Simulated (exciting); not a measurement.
# Core excitons at the O K edge of LaGaO3

Wanted: the near-edge spectrum and the bound core excitons at the O K edge of LaGaO3.

Main program and level: exciting sodium; X-ray absorption, core-level Bethe-Salpeter equation, exchange and statically screened direct term, Tamm-Dancoff, all-electron LAPW+lo LDA.

Most raw output is cut from this account.

## 1. Starting point

It takes space group R3c (No. 161, trigonal). The conventional cell has a = 5.595 Å, b = 5.595 Å, c = 13.464 Å, α = 90.00°, β = 90.00°, γ = 120.00°. La has 9 O at 2.41 to 2.84 Å nearest. Nearest to Ga lie 6 O at 2.00 to 2.01 Å. Nearest to O lie 2 Ga at 2.00 to 2.01 Å and 3 La at 2.41 to 2.84 Å. Farther neighbours and most contacts between anions are not listed.

Structure file:

```
La Ga O
1.0
     2.79769    1.61525    4.48816
    -2.79769    1.61525    4.48816
     0.00000   -3.23050    4.48816
La Ga O
2 2 6
Cartesian
  0.0000 0.0000 3.3422
  0.0000 0.0000 10.0744
  0.0000 0.0000 13.4159
  0.0000 0.0000 6.6837
  -1.5860 0.4651 5.5361
  1.1958 1.1410 5.5361
  0.3902 -1.6061 5.5361
  -1.2117 -1.1502 7.7801
  -0.3902 1.6244 7.7801
  1.6019 -0.4742 7.7801
```

Differences between curves are given as r.m.s. difference over r.m.s. height.

## 2. The self-consistent potential

The species files are the program's own, with muffin-tin radii set in the input.

File input.xml:

```
<input>
  <title>LaGaO3</title>
  <structure speciespath="." autormt="false" epslat="1.0e-5">
    <crystal>
      <basevect>5.2868719857 3.0523769641 8.4813927426</basevect>
      <basevect>-5.2868719857 3.0523769641 8.4813927426</basevect>
      <basevect>0.0000000000 -6.1047539283 8.4813927426</basevect>
    </crystal>
    <species speciesfile="La.xml" rmt="2.336">
      <atom coord="0.2482240000 0.2482240000 0.2482240000"/>
      <atom coord="0.7482240000 0.7482240000 0.7482240000"/>
    </species>
    <species speciesfile="Ga.xml" rmt="2.123">
      <atom coord="0.9963950000 0.9963950000 0.9963950000"/>
      <atom coord="0.4963950000 0.4963950000 0.4963950000"/>
    </species>
    <species speciesfile="O.xml" rmt="1.539">
      <atom coord="0.1756960000 0.7426040000 0.3151800000"/>
      <atom coord="0.7426040000 0.3151800000 0.1756960000"/>
      <atom coord="0.3151800000 0.1756960000 0.7426040000"/>
      <atom coord="0.2426040000 0.6756960000 0.8151800000"/>
      <atom coord="0.6756960000 0.8151800000 0.2426040000"/>
      <atom coord="0.8151800000 0.2426040000 0.6756960000"/>
    </species>
  </structure>
  <groundstate do="fromscratch" xctype="LDA_PW" ngridk="3 3 3" rgkmax="6.5" gmaxvr="14" nempty="8" swidth="0.001" maxscl="100" epsengy="1e-5"/>
</input>
```

Command:

```
$ OMP_NUM_THREADS=1 mpirun -n 2 exciting
```

Wall time 3.7 min (2 MPI ranks of Arm Neoverse V2, shared host).

The mesh shows a gap of 3.22 eV. Core levels (Dirac, from the valence top):

```tsv
atom	level	energy (eV)
O	1s1/2	-500.0
```

## 3. A richer basis for the empty states

Each species file gets more local orbitals, built from u and its energy derivative at 0.15 Ha and u at 0.9 Ha.

input.xml is that of step 2.

File SPECIES.xml, added lines:

```
<lo l="L">  <!-- L = 0, 1, 2, and 3 from Cs on -->
  <wf matchingOrder="0" trialEnergy="0.1500" searchE="false"/>
  <wf matchingOrder="1" trialEnergy="0.1500" searchE="false"/>
  <wf matchingOrder="0" trialEnergy="0.9000" searchE="false"/>
</lo>
```

Command:

```
$ OMP_NUM_THREADS=1 mpirun -n 2 exciting
```

It took 12 min on 2 MPI ranks.

The run was cut off at its time limit.

## 4. Screening, kernels and BSE for O atom 5

The absorber has 2 Ga at 2.00 Å (bent, 158°, site symmetry 1).

Changes to input.xml since step 3:

```diff
@@ -25,3 +25,20 @@
   </structure>
-  <groundstate do="fromscratch" xctype="LDA_PW" ngridk="3 3 3" rgkmax="6.5" gmaxvr="14" nempty="8" swidth="0.001" maxscl="100" epsengy="1e-5"/>
+  <groundstate do="skip" xctype="LDA_PW" ngridk="3 3 3" rgkmax="6.5" gmaxvr="14" nempty="8" swidth="0.001" maxscl="100" epsengy="1e-5"/>
+  <xs xstype="BSE" ngridk="2 2 2" ngridq="2 2 2" vkloff="0.097 0.273 0.493" rgkmax="6.5" nempty="69" gqmax="3" lmaxapwwf="5" lmaxemat="2" broad="0.01654" tevout="true">
+    <energywindow intv="18.052 19.669" points="439"/>
+    <screening screentype="full" nempty="98"/>
+    <BSE xas="true" xasspecies="3" xasatom="1" xasedge="K" bsetype="singlet" nstlxas="1 65"/>
+    <qpointset>
+      <qpoint>0 0 0</qpoint>
+    </qpointset>
+    <plan>
+      <doonly task="xsgeneigvec"/>
+      <doonly task="writepmatxs"/>
+      <doonly task="scrgeneigvec"/>
+      <doonly task="scrwritepmat"/>
+      <doonly task="screen"/>
+      <doonly task="scrcoulint"/>
+      <doonly task="exccoulint"/>
+    </plan>
+  </xs>
 </input>
```

File input.xml for the last start (plan only):

```
  <plan>
    <doonly task="bse"/>
  </plan>
```

Command:

```
$ OMP_NUM_THREADS=1 mpirun -n 2 exciting
$ OMP_NUM_THREADS=2 exciting
```

The job ended after 9.7 min (2 MPI ranks).

Wall time by task: xsgeneigvec 17 s, writepmatxs 7.7 s, scrgeneigvec 15 s, scrwritepmat 7.5 s, screen 96 s, scrcoulint 1.7 min, exccoulint 5.5 min, bse 2.7 s.

The O K spectrum of O atom 5 (energy from the Kohn–Sham onset, core level to the lowest empty state found on the meshes used, 503.22 eV; the ground-state mesh sets it, and the shifted mesh has its lowest transition 0.65 eV above it; Im ε scaled to the maximum of the singlet run; cut below the end of the band set):

```tsv
E (eV)	isotropic	ε ⊥ c	ε ∥ c
-4.0	0.02	0.02	0.02
-3.5	0.03	0.03	0.03
-3.0	0.03	0.03	0.03
-2.5	0.04	0.04	0.04
-2.0	0.05	0.05	0.06
-1.5	0.08	0.08	0.08
-1.0	0.12	0.12	0.13
-0.5	0.24	0.24	0.24
0.0	0.50	0.48	0.54
0.5	0.77	0.78	0.76
1.0	0.87	0.86	0.88
1.5	0.96	0.95	0.99
2.0	0.96	0.97	0.95
2.5	0.87	0.91	0.80
3.0	0.78	0.78	0.77
3.5	0.61	0.58	0.66
4.0	0.47	0.46	0.49
4.5	0.32	0.32	0.32
5.0	0.25	0.26	0.23
5.5	0.24	0.25	0.21
6.0	0.36	0.38	0.32
6.5	0.46	0.48	0.44
7.0	0.46	0.46	0.47
7.5	0.48	0.49	0.45
8.0	0.48	0.50	0.45
8.5	0.43	0.43	0.43
9.0	0.30	0.30	0.31
9.5	0.28	0.28	0.28
10.0	0.30	0.30	0.29
10.5	0.29	0.28	0.32
11.0	0.27	0.26	0.29
11.5	0.27	0.27	0.27
12.0	0.26	0.27	0.26
12.5	0.20	0.22	0.17
13.0	0.15	0.16	0.12
13.5	0.12	0.12	0.11
14.0	0.10	0.10	0.09
14.5	0.09	0.09	0.08
15.0	0.08	0.08	0.07
15.5	0.09	0.09	0.08
16.0	0.11	0.12	0.10
16.5	0.11	0.11	0.13
17.0	0.12	0.10	0.15
17.5	0.12	0.10	0.17
18.0	0.12	0.10	0.17
18.5	0.11	0.09	0.14
19.0	0.10	0.08	0.12
19.5	0.09	0.08	0.13
20.0	0.12	0.09	0.17
20.5	0.12	0.10	0.18
21.0	0.13	0.10	0.18
21.5	0.12	0.10	0.17
22.0	0.12	0.10	0.16
```

Maxima (height): 1.7 eV (1.00), 6.7 eV (0.48), 7.9 eV (0.48) and 10.0 eV (0.30).

The Hamiltonian has 1040 rows. The lowest groups of eigenvalues and the brightest ones, on the scale above (the program counts from the shifted mesh's onset, 0.65 eV higher). Core spinors bring spin-forbidden partners, so dark means forbidden by spin or by symmetry, and the shifted mesh splits states that symmetry would keep together:

```tsv
energy (eV)	states within 10 meV	relative strength
-0.199	2	0.37
0.153	2	0.71
0.257	4	0.58
0.317	2	0.34
0.357	2	0.061
0.403	4	0.27
1.609	2	0.61
1.644	1	1.00
1.742	1	0.89
2.151	2	0.53
6.716	2	0.63
```

## 5. Independent particles

Changes to input.xml since step 4:

```diff
@@ -29,3 +29,3 @@
     <screening screentype="full" nempty="98"/>
-    <BSE xas="true" xasspecies="3" xasatom="1" xasedge="K" bsetype="singlet" nstlxas="1 65"/>
+    <BSE xas="true" xasspecies="3" xasatom="1" xasedge="K" bsetype="IP" nstlxas="1 65"/>
     <qpointset>
@@ -34,9 +34,3 @@
     <plan>
-      <doonly task="xsgeneigvec"/>
-      <doonly task="writepmatxs"/>
-      <doonly task="scrgeneigvec"/>
-      <doonly task="scrwritepmat"/>
-      <doonly task="screen"/>
-      <doonly task="scrcoulint"/>
-      <doonly task="exccoulint"/>
+      <doonly task="bse"/>
     </plan>
```

Command:

```
$ OMP_NUM_THREADS=2 exciting
```

Run time: 3 s. Hardware: 2 threads.

Maxima (height): 4.7 eV (0.78), 9.5 eV (0.62), 10.9 eV (0.54), 13.0 eV (0.44) and 18.2 eV (0.16). The spectrum differs from the singlet run by 69 % r.m.s. Moving the earlier curve by +2.3 eV leaves 32 %. The highest maximum lies at 4.7 eV (0.78), against 1.7 eV (1.00).

## 6. Exchange alone

Changes to input.xml since step 5:

```diff
@@ -29,3 +29,3 @@
     <screening screentype="full" nempty="98"/>
-    <BSE xas="true" xasspecies="3" xasatom="1" xasedge="K" bsetype="IP" nstlxas="1 65"/>
+    <BSE xas="true" xasspecies="3" xasatom="1" xasedge="K" bsetype="RPA" nstlxas="1 65"/>
     <qpointset>
```

Command:

```
$ OMP_NUM_THREADS=2 exciting
```

Run time: 4.5 s. Hardware: 2 threads.

Maxima (height): 4.8 eV (0.77), 9.5 eV (0.62), 11.0 eV (0.56), 13.0 eV (0.45) and 18.2 eV (0.17). The spectrum differs from the independent-particle run by 3 % r.m.s.

## 7. Direct term alone

Changes to input.xml since step 6:

```diff
@@ -29,3 +29,3 @@
     <screening screentype="full" nempty="98"/>
-    <BSE xas="true" xasspecies="3" xasatom="1" xasedge="K" bsetype="RPA" nstlxas="1 65"/>
+    <BSE xas="true" xasspecies="3" xasatom="1" xasedge="K" bsetype="triplet" nstlxas="1 65"/>
     <qpointset>
```

Command:

```
$ OMP_NUM_THREADS=2 exciting
```

Elapsed: 4.5 s, on 2 threads.

Maxima (height): 1.6 eV (1.01), 6.6 eV (0.48), 7.6 eV (0.47) and 10.0 eV (0.29). The spectrum differs from the singlet run by 4 % r.m.s.

## 8. A changed run

In this try the input is made faulty on purpose, to show what that does.

Changes to input.xml since step 7:

```diff
@@ -28,4 +28,4 @@
     <energywindow intv="18.052 19.669" points="439"/>
-    <screening screentype="full" nempty="98"/>
-    <BSE xas="true" xasspecies="3" xasatom="1" xasedge="K" bsetype="triplet" nstlxas="1 65"/>
+    <screening screentype="full" nempty="8"/>
+    <BSE xas="true" xasspecies="3" xasatom="1" xasedge="K" bsetype="singlet" nstlxas="1 65"/>
     <qpointset>
@@ -34,3 +34,6 @@
     <plan>
-      <doonly task="bse"/>
+      <doonly task="scrgeneigvec"/>
+      <doonly task="scrwritepmat"/>
+      <doonly task="screen"/>
+      <doonly task="scrcoulint"/>
     </plan>
```

File input.xml for the last start (plan only):

```
  <plan>
    <doonly task="bse"/>
  </plan>
```

Command:

```
$ OMP_NUM_THREADS=1 mpirun -n 2 exciting
$ OMP_NUM_THREADS=2 exciting
```

Elapsed: 2.6 min, on 2 MPI ranks.

The input has a fault: far too few empty states in the screening. Against the singlet run the r.m.s. difference is 157 %. Moving the earlier curve by -5.4 eV leaves 72 %. The highest maximum lies at -3.4 eV (2.18), against 1.7 eV (1.00). The first bright state moves from -0.20 to -4.27 eV. Too few states underscreen, so the attraction is too strong.

```tsv
E (eV)	first run	this run
-8.0	0.01	0.05
-7.0	0.01	0.08
-6.0	0.01	0.17
-5.0	0.02	0.61
-4.0	0.02	1.90
-3.0	0.03	1.45
-2.0	0.05	0.77
-1.0	0.12	0.29
0.0	0.50	0.24
1.0	0.87	0.17
2.0	0.96	0.14
3.0	0.78	0.13
4.0	0.47	0.14
5.0	0.25	0.25
6.0	0.36	0.14
7.0	0.46	0.12
8.0	0.48	0.09
9.0	0.30	0.12
10.0	0.30	0.10
11.0	0.27	0.07
12.0	0.26	0.05
13.0	0.15	0.04
14.0	0.10	0.04
15.0	0.08	0.07
16.0	0.11	0.07
17.0	0.12	0.07
18.0	0.12	0.06
19.0	0.10	0.06
20.0	0.12	0.06
21.0	0.13	0.06
22.0	0.12	0.07
```

## 9. Ground state with other settings

Changes to input.xml since step 8:

```diff
@@ -25,17 +25,3 @@
   </structure>
-  <groundstate do="skip" xctype="LDA_PW" ngridk="3 3 3" rgkmax="6.5" gmaxvr="14" nempty="8" swidth="0.001" maxscl="100" epsengy="1e-5"/>
-  <xs xstype="BSE" ngridk="2 2 2" ngridq="2 2 2" vkloff="0.097 0.273 0.493" rgkmax="6.5" nempty="69" gqmax="3" lmaxapwwf="5" lmaxemat="2" broad="0.01654" tevout="true">
-    <energywindow intv="18.052 19.669" points="439"/>
-    <screening screentype="full" nempty="8"/>
-    <BSE xas="true" xasspecies="3" xasatom="1" xasedge="K" bsetype="singlet" nstlxas="1 65"/>
-    <qpointset>
-      <qpoint>0 0 0</qpoint>
-    </qpointset>
-    <plan>
-      <doonly task="scrgeneigvec"/>
-      <doonly task="scrwritepmat"/>
-      <doonly task="screen"/>
-      <doonly task="scrcoulint"/>
-    </plan>
-  </xs>
+  <groundstate do="fromscratch" xctype="LDA_PW" ngridk="3 3 3" rgkmax="6.5" gmaxvr="14" nempty="8" swidth="0.001" maxscl="3" epsengy="1e-5"/>
 </input>
```

Command:

```
$ OMP_NUM_THREADS=1 mpirun -n 2 exciting
```

Wall time 48 s (2 MPI ranks).

The fault put into the input: the self-consistent loop is cut at three steps.

## 10. From independent particles to the full kernel

```tsv
level	curve passes 0.15 (eV)	highest maximum (eV)	its height
IP	1.1	4.7	0.78
RPA	1.1	4.8	0.77
direct only	-0.9	1.6	1.01
singlet	-0.8	1.7	1.00
```

```tsv
E (eV)	IP	RPA	direct only	singlet
-4.0	0.01	0.01	0.02	0.02
-3.0	0.01	0.01	0.03	0.03
-2.0	0.02	0.02	0.06	0.05
-1.0	0.03	0.03	0.13	0.12
0.0	0.05	0.05	0.55	0.50
1.0	0.14	0.13	0.91	0.87
2.0	0.32	0.30	0.97	0.96
3.0	0.51	0.49	0.76	0.78
4.0	0.68	0.66	0.46	0.47
5.0	0.73	0.74	0.25	0.25
6.0	0.28	0.28	0.36	0.36
7.0	0.34	0.33	0.46	0.46
8.0	0.40	0.39	0.47	0.48
9.0	0.54	0.53	0.29	0.30
10.0	0.52	0.53	0.29	0.30
11.0	0.54	0.56	0.26	0.27
12.0	0.38	0.39	0.26	0.26
13.0	0.44	0.45	0.14	0.15
14.0	0.25	0.26	0.10	0.10
15.0	0.16	0.16	0.08	0.08
16.0	0.12	0.12	0.11	0.11
17.0	0.16	0.16	0.12	0.12
18.0	0.16	0.17	0.12	0.12
19.0	0.15	0.16	0.10	0.10
20.0	0.12	0.12	0.12	0.12
21.0	0.15	0.15	0.13	0.13
22.0	0.18	0.19	0.12	0.12
```

## 11. What came out

| Property | Result |
| --- | --- |
| absorber and edge | O K, atom 5 |
| surroundings | 2 Ga at 2.00 Å (bent, 158°, site symmetry 1) |
| first bright state | -0.20 eV from the Kohn–Sham onset, on this mesh |
| highest maximum | 1.7 eV |
| cost of the BSE run | 9.7 min on 2 MPI ranks of Arm Neoverse V2, shared host; the last task ran on as many threads |

**Reading.** Is a core exciton bound? Undecided on this mesh: the first bright state (over 5 % of the brightest) lies at -0.20 eV from the Kohn–Sham onset and at -0.85 eV from the lowest bare transition of its own mesh. Exchange alone changes the independent-particle spectrum by 3 % r.m.s. Leaving exchange out of the full kernel changes the spectrum by 4 % r.m.s. A mesh of 8 points doesn't converge binding energies, and fine structure above the first lines is partly noise of the mesh. Exchange and the short-range direct term aren't converged in the kernel cutoff. The zero comes from the unshifted 3×3×3 ground-state mesh; it is exact only where the band minimum lies on that mesh. The Kohn–Sham onset, 503 eV, is no photon energy: the scale needs a rigid shift. No quasiparticle correction widens the gap or stretches the bands. Vibrations and energy-dependent lifetimes are left out. The structure is a Materials Project entry, computed there, and may be a hypothetical form.

[Logs are printed without paths, hosts, clocks, repeated set-up lines and the standing remarks that a program may print on its own settings, such as how far it seeks lower states.]

[Hosts, paths, dates, database ids (printed as entryN), source tags and the programs' standing remarks are cut or masked in the printed files.]
